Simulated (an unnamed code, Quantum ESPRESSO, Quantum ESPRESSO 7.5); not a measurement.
## Work function of Ir(111), 5 layers

Wanted: work functions and the surface dipole of Ir(111), 5 layers at several levels, with their cost.

Program: Quantum ESPRESSO 7.5. Level of theory: plane-wave DFT, PBE, GBRV ultrasoft pseudopotentials (cross-check by the unnamed code with PAW datasets). Results are calculated unless marked as measured.

**What experiment says.**

For Ir (clean (111) face), “Anisotropic work function of elemental crystals” (2019, arxiv:1902.07811) quotes earlier work: work function (clean (111) face) 5.78 eV.

Most raw output is cut from this account.

## Step 1: Starting point

The cell holds 5 atoms: 5 Ir. Cell: a = 2.715 Å, b = 2.715 Å, c = 24.868 Å, α = 90.0°, β = 90.0°, γ = 60.0°. It derives from Ir. Vacuum lies along c.

## Step 2: Relaxing the ions

The free layers are relaxed; atoms flagged 0 0 0 stay at their bulk places.

relax.in reads:

```
&control
  prefix = 'relax'
  outdir = './out'
  pseudo_dir = './pseudo'
  nstep = 40
  forc_conv_thr = 0.001
  calculation = 'relax'
/
&system
  ibrav = 0
  nat = 5
  ntyp = 1
  ecutwfc = 40
  ecutrho = 200
  occupations = 'smearing'
  smearing = 'mv'
  degauss = 0.02
/
&electrons
  conv_thr = 1e-07
  mixing_beta = 0.4
  electron_maxstep = 120
  mixing_mode = 'local-TF'
/
&ions
/
ATOMIC_SPECIES
  Ir  192.2170  ir_pbe_v1.2.uspp.F.UPF
CELL_PARAMETERS angstrom
  2.71529003975634 0.00000000000000 0.00000000000000
  1.35764501987817 2.35151015307185 0.00000000000000
  0.00000000000000 0.00000000000000 24.86810013475265
ATOMIC_POSITIONS crystal
  Ir  0.666666666700 0.666666666700 0.321697273079
  Ir  0.000000000000 0.000000000000 0.410848636539
  Ir  0.333333333300 0.333333333300 0.500000000000 0 0 0
  Ir  0.666666666700 0.666666666700 0.589151363461
  Ir  0.000000000000 0.000000000000 0.678302726921
K_POINTS automatic
  12 12 1 0 0 0
```

Started as:

```
> OMP_NUM_THREADS=1 mpirun -n 4 pw.x -nk 4 -in relax.in > relax.out
```

It took 2.2 min on 4 MPI ranks of Arm Neoverse V2, shared host; peak memory 0.47 GiB; 8.8 min of CPU time.

Step by step:

```
step  energy less that of the first step (eV)  largest force (eV/Å)
   1                                   0.0000                0.3343
   2                                  -0.0041                0.1780
   3                                  -0.0057                0.0359
   4                                  -0.0057                0.0365
   5                                  -0.0058                0.0330
   6                                  -0.0059                0.0253
```

The atoms that moved most (Å):

```csv
atom,dx,dy,dz,length
Ir4,0.000,0.000,0.017,0.017
Ir2,0.000,0.000,-0.017,0.017
```

The relaxation lowers the energy by 1 meV an atom. On the free atoms the largest force ends at 0.025 eV/Å.

Read from the output:

- free energy: -12364.3621 eV
- Fermi energy: 7.988 eV

## Step 3: Self-consistent run

One self-consistent run gives the Fermi level and the density from which pp.x builds the potential.

scf.in reads:

```
&control
  prefix = 'scf'
  outdir = './out'
  pseudo_dir = './pseudo'
  calculation = 'scf'
  tprnfor = .true.
/
&system
  ibrav = 0
  nat = 5
  ntyp = 1
  ecutwfc = 40
  ecutrho = 200
  occupations = 'smearing'
  smearing = 'mv'
  degauss = 0.02
/
&electrons
  conv_thr = 1e-07
  mixing_beta = 0.4
  electron_maxstep = 120
  mixing_mode = 'local-TF'
/
ATOMIC_SPECIES
  Ir  192.2170  ir_pbe_v1.2.uspp.F.UPF
CELL_PARAMETERS angstrom
  2.71529003975634 0.00000000000000 0.00000000000000
  1.35764501987817 2.35151015307185 0.00000000000000
  0.00000000000000 0.00000000000000 24.86810013475265
ATOMIC_POSITIONS crystal
  Ir  0.666666666700 0.666666666700 0.321771325600
  Ir  0.000000000000 0.000000000000 0.410165180800
  Ir  0.333333333300 0.333333333300 0.500000000000
  Ir  0.666666666700 0.666666666700 0.589834819200
  Ir  0.000000000000 0.000000000000 0.678228674400
K_POINTS automatic
  12 12 1 0 0 0
```

Started as:

```
> OMP_NUM_THREADS=1 mpirun -n 4 pw.x -nk 4 -in scf.in > scf.out
```

Wall time 34 s (4 MPI ranks); peak memory 0.43 GiB; 2.3 min of CPU time.

This step gave:

| Property | Result |
| --- | --- |
| Fermi energy | 7.989 eV |

The run needed 14 iterations to bring the estimated error under 1e-07 Ry; the largest force on any atom, held or free, is 0.03 eV/Å.

## Step 4: Potential by pp.x

plot_num = 11 writes the bare and Hartree potential. It leaves out exchange and correlation, which fade slowly, so it flattens close to the surface.

pot.in reads:

```
&inputpp
  prefix = 'scf'
  outdir = './out'
  filplot = 'pot.dat'
  plot_num = 11
/
```

Started as:

```
> OMP_NUM_THREADS=1 mpirun -n 4 pp.x -in pot.in > pot.out
```

Wall time 0.8 s (4 MPI ranks); peak memory 0.09 GiB.

This step gave:

| Quantity | Value |
| --- | --- |
| work function of the upper face | 5.516 eV |
| slope of the potential above | 2.26e-4 eV/Å |
| upper vacuum line continued to the top atoms, over the Fermi level | 5.515 eV |
| work function of the lower face | 5.516 eV |
| slope of the potential below | -1.53e-4 eV/Å |
| lower vacuum line continued to the bottom atoms, over the Fermi level | 5.515 eV |

The potential energy, planar mean oscillates, so the rows of the table below give means over windows of 2.19 Å about each position, cut where the curve ends. Its maxima inside the range that stand out by 2 % of the span (Å: eV): 9.1: -1.79, 11.3: -1.71, 13.6: -1.71, 15.8: -1.79. Its minima: 8.1: -26.6, 10.2: -27.1, 12.4: -27.0, 14.6: -27.1, 16.8: -26.6.

Electrostatic potential energy of an electron; zero at the Fermi level. Table of potential energy, planar mean by z; means over each step:

| z (Å) | potential energy, planar mean (eV) |
| --- | --- |
| 1.09 | 5.52 |
| 3.29 | 5.52 |
| 5.48 | 5.24 |
| 7.67 | -12.6 |
| 9.86 | -14.2 |
| 12.05 | -14.1 |
| 14.24 | -14.1 |
| 16.43 | -13.9 |
| 18.62 | 3.17 |
| 20.81 | 5.51 |
| 23.00 | 5.52 |

Electrostatic potential energy in the ca plane at fractional y = 0.000, with atoms of Ir within 0.2 Å of it. With pseudopotentials it is smooth inside the atoms' cores, unlike the true potential.

Values in eV, 5 rows by 16 columns, each cell a mean:
```
  5   2  -2 -11 -73 -22  -2   0  -1  -2 -35 -64  -2   5   5   6
  5  -1 -15  -3 -19  -5 -13  -7  -9 -10  -8 -16   3   5   6   6
  5  -3 -24  -2  -4  -1 -21 -11 -15 -16  -1  -3   4   5   6   6
  5   0  -8  -5 -40 -10  -7  -3  -5  -6 -17 -34   1   5   5   6
  5   3   0 -14 -81 -28  -1   1   1  -1 -43 -73  -4   5   5   6
```
Columns run along c (16.0 Å, from fractional 0.24 to 0.88 of the cell; values clipped at the 3rd and 97th percentile), rows up along a (2.7 Å). Atoms in or near the plane, at fractional coordinates: Ir at (0.41, 0.00), Ir at (0.68, 0.00).

The vacuum is flat to 0.2 meV/Å, so its level is well defined. Inside the slab the curve depends on the local part of the pseudopotentials; only the vacuum level has a meaning of its own.

## Step 5: Planar and running averages

A running mean over one period damps the atomic wiggles and leaves the mean of this pseudopotential's potential.

avg.in reads:

```
1
pot.dat
1.0
449
3
4.1895701251
```

Started as:

```
> OMP_NUM_THREADS=1 average.x < avg.in > avg.out
```

Wall time 0.51 s (1 MPI rank); peak memory 0.1 GiB.

Numbers from this step:

```
average.x's running mean inside the slab, on the run's own zero                  : -5.996 eV
mean potential by an exact Fourier window inside the slab, on the run's own zero : -6.000 eV
```

Electrostatic potential energy of an electron; zero at the Fermi level; window 2.2170 Å. The potential energy by z:

```
z (Å)  planar mean (eV)  running mean (eV)
  0.0              5.52               5.52
  0.5              5.52               5.52
  1.0              5.52               5.52
  1.5              5.52               5.52
  2.0              5.52               5.52
  2.5              5.52               5.52
  3.0              5.52               5.52
  3.5              5.52               5.51
  4.0              5.51               5.51
  4.5              5.51               5.50
  5.0              5.49               5.44
  5.5              5.43               5.21
  6.0              5.17               4.34
  6.5              4.15              0.908
  7.0             0.285              -5.89
  7.5             -15.2              -11.6
  8.0             -26.7              -13.4
  8.5             -15.8              -13.9
  9.0             -2.03              -14.2
  9.5             -8.29              -14.2
 10.0             -25.4              -14.2
 10.5             -23.1              -14.1
 11.0             -5.18              -13.9
 11.5             -2.65              -13.9
 12.0             -18.6              -14.0
 12.5             -26.8              -14.0
 13.0             -13.3              -14.0
 13.5             -1.76              -13.9
 14.0             -9.36              -14.0
 14.5             -25.9              -14.1
 15.0             -22.2              -14.2
 15.5             -4.48              -14.2
 16.0             -3.50              -14.1
 16.5             -20.7              -13.8
 17.0             -25.9              -13.2
 17.5             -9.70              -10.5
 18.0              1.76              -3.99
 18.5              4.56               2.21
 19.0              5.27               4.68
 19.5              5.45               5.30
 20.0              5.50               5.46
 20.5              5.51               5.50
 21.0              5.51               5.51
 21.5              5.52               5.52
 22.0              5.52               5.52
 22.5              5.52               5.52
 23.0              5.52               5.52
 23.5              5.52               5.52
 24.0              5.52               5.52
 24.5              5.52               5.52
```

Where the running mean is not flat inside, average.x's window, rounded to the grid, doesn't match the spacings there.

## Step 6: Density by pp.x

The density shows how far the electrons spill into the vacuum.

rho.in reads:

```
&inputpp
  prefix = 'scf'
  outdir = './out'
  filplot = 'rho.dat'
  plot_num = 0
/
```

Started as:

```
> OMP_NUM_THREADS=1 mpirun -n 4 pp.x -in rho.in > rho.out
```

Run time: 0.81 s. Hardware: 4 MPI ranks; peak memory 0.1 GiB; 2.9 s of CPU time.

Numbers from this step:

- electrons by integration: 75.00 e

The valence density, planar mean oscillates, so the rows of the table below give means over windows of 1 Å about each position, cut where the curve ends. Its maxima inside the range that stand out by 2 % of the span (Å: e/Å³): 7.7: 1.73, 8.3: 1.73, 9.9: 1.72, 10.5: 1.74, 12.2: 1.74, 12.7: 1.74, 14.4: 1.74, 15.0: 1.72, 16.6: 1.73, 17.2: 1.73. Its minima: 7.9: 1.55, 9.1: 0.389, 10.2: 1.55, 11.3: 0.370, 12.4: 1.53, 13.6: 0.370, 14.6: 1.55, 15.8: 0.389, 16.9: 1.55.

Mean over planes. The valence density, planar mean by z; means over each step:

| z (Å) | valence density, planar mean (e/Å³) |
| --- | --- |
| 4 | 8.1e-5 |
| 5 | 0.00126 |
| 6 | 0.0198 |
| 7 | 0.366 |
| 8 | 1.58 |
| 9 | 0.583 |
| 10 | 1.47 |
| 11 | 0.752 |
| 12 | 1.21 |
| 13 | 1.05 |
| 14 | 0.924 |
| 15 | 1.32 |
| 16 | 0.692 |
| 17 | 1.52 |
| 18 | 0.239 |
| 19 | 0.0137 |
| 20 | 8.8e-4 |
| 21 | 5.6e-5 |

Valence density in the ca plane at fractional y = 0.000, with atoms of Ir within 0.2 Å of it. It is the smooth field of the valence electrons, not physical close to the nuclei.

Ten steps, logarithmic in the rise over the least value, from '0' (-6.75 × 1e0 e/Å³) to '9' (5.46 × 1e0 e/Å³), each cell a mean:
```
88888888889999988888888888889999988888888888
88888888889999988888888888888999988888888888
88888899888898888899888899888899888888888888
88888999888888888999888999888888888888888888
88888999888888888999888899888888888888888888
88888888888999888888888888888999988888888888
88888888889999988888888888889999988888888888
88888888889909988888888888889968988888888888
```
Columns run along c (16.0 Å, from fractional 0.24 to 0.88 of the cell), rows up along a (2.7 Å). Atoms in or near the plane, at fractional coordinates: Ir at (0.41, 0.00), Ir at (0.68, 0.00).

The density integrates to 75.000 electrons, as the 75 of the input ask.

## Step 7: Projected density of states

Projections on atomic orbitals tell which layers and orbitals hold the states near the zero of energy.

pdos.in reads:

```
&projwfc
  prefix = 'scf'
  outdir = './out'
  filpdos = 'pdos'
  Emin = -0.011
  Emax = 11.989
  DeltaE = 0.1
  ngauss = 0
  degauss = 0.01
/
```

Started as:

```
> OMP_NUM_THREADS=1 mpirun -n 4 projwfc.x -in pdos.in > pdos.out
```

Elapsed: 1.3 s, on 4 MPI ranks; peak memory 0.1 GiB; 4.9 s of CPU time.

This step gave:

```
spilling of the projection : 0.001
```

Projected DOS an atom over height of the atomic layer and energy from the Fermi level. Columns are the atomic layers from the bottom up.

Values in states/eV, 22 rows by 5 columns, each cell a mean:
```
0.86 1.17 1.31 1.17 0.86
1.42 1.62 1.62 1.62 1.42
1.39 0.88 0.53 0.88 1.39
1.49 0.99 1.07 0.99 1.49
1.36 1.12 0.74 1.12 1.36
1.33 0.92 0.75 0.92 1.33
1.53 0.87 1.66 0.87 1.53
1.34 0.78 0.99 0.78 1.34
1.38 1.02 0.78 1.02 1.38
1.87 1.14 1.03 1.14 1.87
2.05 1.43 1.75 1.43 2.05
1.55 1.71 1.74 1.71 1.55
0.88 1.19 1.10 1.19 0.88
0.89 1.15 1.41 1.15 0.89
1.08 1.15 1.33 1.15 1.08
0.67 0.92 0.74 0.92 0.67
0.78 1.11 0.87 1.11 0.78
1.16 1.60 1.09 1.60 1.16
0.64 1.19 1.11 1.19 0.64
0.47 1.23 1.19 1.23 0.47
0.31 0.76 0.86 0.76 0.31
0.18 0.41 0.45 0.41 0.18
```
Columns: height of the atomic layer (Å) from 8.00 to 16.9; rows upwards: energy from the Fermi level (eV) from -8.00 to 1.20.

The atomic orbitals miss 0.1 % of the occupied states; for empty states the projections can miss much more.

## Step 8: Self-consistent run: open boundaries by the effective screening medium

Open boundaries by another road: assume_isolated = 'esm' with bc1, the slab centred on z = 0.

esm.in, as its differences from the input of step 3:

```diff
@@ -1,3 +1,3 @@
 &control
-  prefix = 'scf'
+  prefix = 'esm'
   outdir = './out'
@@ -16,2 +16,4 @@
   degauss = 0.02
+  assume_isolated = 'esm'
+  esm_bc = 'bc1'
 /
@@ -30,7 +32,7 @@
 ATOMIC_POSITIONS crystal
-  Ir  0.666666666700 0.666666666700 0.321771325600
-  Ir  0.000000000000 0.000000000000 0.410165180800
-  Ir  0.333333333300 0.333333333300 0.500000000000
-  Ir  0.666666666700 0.666666666700 0.589834819200
-  Ir  0.000000000000 0.000000000000 0.678228674400
+  Ir  0.666666666700 0.666666666700 -0.178228674400
+  Ir  0.000000000000 0.000000000000 -0.089834819200
+  Ir  0.333333333300 0.333333333300 0.000000000000
+  Ir  0.666666666700 0.666666666700 0.089834819200
+  Ir  0.000000000000 0.000000000000 0.178228674400
 K_POINTS automatic
```

Started as:

```
> OMP_NUM_THREADS=1 mpirun -n 4 pw.x -nk 4 -in esm.in > esm.out
```

Run time: 76 s. Hardware: 4 MPI ranks; peak memory 0.56 GiB.

Numbers from this step:

| Quantity | Value |
| --- | --- |
| Fermi energy | -5.517 eV |
| vacuum line at the lower end of the cell, over the Fermi level | 5.517 eV |
| vacuum line at the upper end of the cell, over the Fermi level | 5.517 eV |

Electrostatic potential energy of an electron; zero at the Fermi level. Table of potential energy, planar mean by z:

```
z (Å)  potential energy, planar mean (eV)
-12.0                                5.52
-11.5                                5.52
-11.0                                5.52
-10.5                                5.52
-10.0                                5.52
 -9.5                                5.52
 -9.0                                5.52
 -8.5                                5.52
 -8.0                                5.51
 -7.5                                5.50
 -7.0                                5.44
 -6.5                                5.23
 -6.0                                4.37
 -5.5                                1.04
 -5.0                               -12.5
 -4.5                               -26.5
 -4.0                               -18.3
 -3.5                               -2.70
 -3.0                               -6.10
 -2.5                               -23.9
 -2.0                               -24.6
 -1.5                               -6.94
 -1.0                               -2.15
 -0.5                               -16.0
  0.0                               -27.1
  0.5                               -16.0
  1.0                               -2.15
  1.5                               -6.94
  2.0                               -24.6
  2.5                               -23.9
  3.0                               -6.10
  3.5                               -2.70
  4.0                               -18.3
  4.5                               -26.5
  5.0                               -12.5
  5.5                                1.04
  6.0                                4.37
  6.5                                5.23
  7.0                                5.44
  7.5                                5.50
  8.0                                5.51
  8.5                                5.52
  9.0                                5.52
  9.5                                5.52
 10.0                                5.52
 10.5                                5.52
 11.0                                5.52
 11.5                                5.52
 12.0                                5.52
```

The vacuum levels are read from the outermost 0.7 Å of the cell on either side.

The run needed 26 iterations to bring the estimated error under 1e-07 Ry; the largest force on any atom, held or free, is 0.03 eV/Å.

The upper level is 5.517 eV against 5.516 eV from the periodic run.

## Step 9: Ground state: PBEsol, GBRV ultrasoft

The geometry stays; functional or pseudopotentials change.

Level of this step: plane-wave DFT, PBEsol, GBRV ultrasoft pseudopotentials (Quantum ESPRESSO 7.5).

gbrv-pbesol.in reads:

```
&control
  prefix = 'gbrv-pbesol'
  outdir = './out'
  pseudo_dir = './pseudo'
  calculation = 'scf'
  tprnfor = .true.
/
&system
  ibrav = 0
  nat = 5
  ntyp = 1
  ecutwfc = 40
  ecutrho = 200
  occupations = 'smearing'
  smearing = 'mv'
  degauss = 0.02
/
&electrons
  conv_thr = 1e-07
  mixing_beta = 0.4
  electron_maxstep = 120
  mixing_mode = 'local-TF'
/
ATOMIC_SPECIES
  Ir  192.2170  ir_pbesol_v1.2.uspp.F.UPF
CELL_PARAMETERS angstrom
  2.71529003975634 0.00000000000000 0.00000000000000
  1.35764501987817 2.35151015307185 0.00000000000000
  0.00000000000000 0.00000000000000 24.86810013475265
ATOMIC_POSITIONS crystal
  Ir  0.666666666700 0.666666666700 0.321771325600
  Ir  0.000000000000 0.000000000000 0.410165180800
  Ir  0.333333333300 0.333333333300 0.500000000000
  Ir  0.666666666700 0.666666666700 0.589834819200
  Ir  0.000000000000 0.000000000000 0.678228674400
K_POINTS automatic
  12 12 1 0 0 0
```

Started as:

```
> OMP_NUM_THREADS=1 mpirun -n 4 pw.x -nk 4 -in gbrv-pbesol.in > gbrv-pbesol.out
```

Wall time 36 s (4 MPI ranks); peak memory 0.43 GiB.

Read from the output:

- free energy: -12355.9599 eV
- Fermi energy: 7.837 eV

## Step 10: Electrostatic potential

gbrv-pbesol.pot.in reads:

```
&inputpp
  prefix = 'gbrv-pbesol'
  outdir = './out'
  filplot = 'gbrv-pbesol.pot.dat'
  plot_num = 11
/
```

Started as:

```
> OMP_NUM_THREADS=1 mpirun -n 4 pp.x -in gbrv-pbesol.pot.in > gbrv-pbesol.pot.out
```

Run time: 0.81 s. Hardware: 4 MPI ranks; peak memory 0.1 GiB.

Read from the output:

| Quantity | Value |
| --- | --- |
| work function of the upper face | 5.651 eV |
| slope of the potential above | 2.02e-4 eV/Å |
| upper vacuum line continued to the top atoms, over the Fermi level | 5.650 eV |
| work function of the lower face | 5.651 eV |
| slope of the potential below | -1.38e-4 eV/Å |
| lower vacuum line continued to the bottom atoms, over the Fermi level | 5.651 eV |

The upper face goes from 5.516 eV (PBE, GBRV) to 5.651 eV, a change of +0.135 eV.

## Step 11: Ground state: PBE, SSSP efficiency

Level of this step: plane-wave DFT, PBE, SSSP efficiency pseudopotentials (Quantum ESPRESSO 7.5).

sssp-pbe.in, as its differences from the input of step 9:

```diff
@@ -1,3 +1,3 @@
 &control
-  prefix = 'gbrv-pbesol'
+  prefix = 'sssp-pbe'
   outdir = './out'
@@ -11,4 +11,4 @@
   ntyp = 1
-  ecutwfc = 40
-  ecutrho = 200
+  ecutwfc = 45
+  ecutrho = 360
   occupations = 'smearing'
@@ -24,3 +24,3 @@
 ATOMIC_SPECIES
-  Ir  192.2170  ir_pbesol_v1.2.uspp.F.UPF
+  Ir  192.2170  Ir_pbe_v1.2.uspp.F.UPF
 CELL_PARAMETERS angstrom
```

Started as:

```
> OMP_NUM_THREADS=1 mpirun -n 4 pw.x -nk 4 -in sssp-pbe.in > sssp-pbe.out
```

Elapsed: 46 s, on 4 MPI ranks; peak memory 0.89 GiB; 3 min of CPU time.

This step gave:

- free energy: -12364.4064 eV
- Fermi energy: 7.989 eV

## Step 12: Potential by pp.x

sssp-pbe.pot.in reads:

```
&inputpp
  prefix = 'sssp-pbe'
  outdir = './out'
  filplot = 'sssp-pbe.pot.dat'
  plot_num = 11
/
```

Started as:

```
> OMP_NUM_THREADS=1 mpirun -n 4 pp.x -in sssp-pbe.pot.in > sssp-pbe.pot.out
```

Wall time 1 s (4 MPI ranks); peak memory 0.16 GiB; 3.7 s of CPU time.

Numbers from this step:

| Quantity | Value |
| --- | --- |
| work function of the upper face | 5.515 eV |
| slope of the potential above | 1.87e-4 eV/Å |
| upper vacuum line continued to the top atoms, over the Fermi level | 5.514 eV |
| work function of the lower face | 5.515 eV |
| slope of the potential below | -1.27e-4 eV/Å |
| lower vacuum line continued to the bottom atoms, over the Fermi level | 5.515 eV |

The upper face goes from 5.516 eV (PBE, GBRV) to 5.515 eV, a change of -0.001 eV; the files are those of the first run, so only the cutoffs change.

(Continued in part 2 of 2.)

[Logs are printed without paths, hosts, clocks, repeated set-up lines and the standing remarks that a program may print on its own settings, such as how far it seeks lower states.]

[Hosts, paths, dates, database ids (printed as entryN), source tags and the programs' standing remarks are cut or masked in the printed files.]

[Maps of the electrostatic potential energy from the unnamed code leave out the sawtooth potential of an applied field or a dipole correction, so their vacuum need not be flat; planar profiles and work functions include it.]
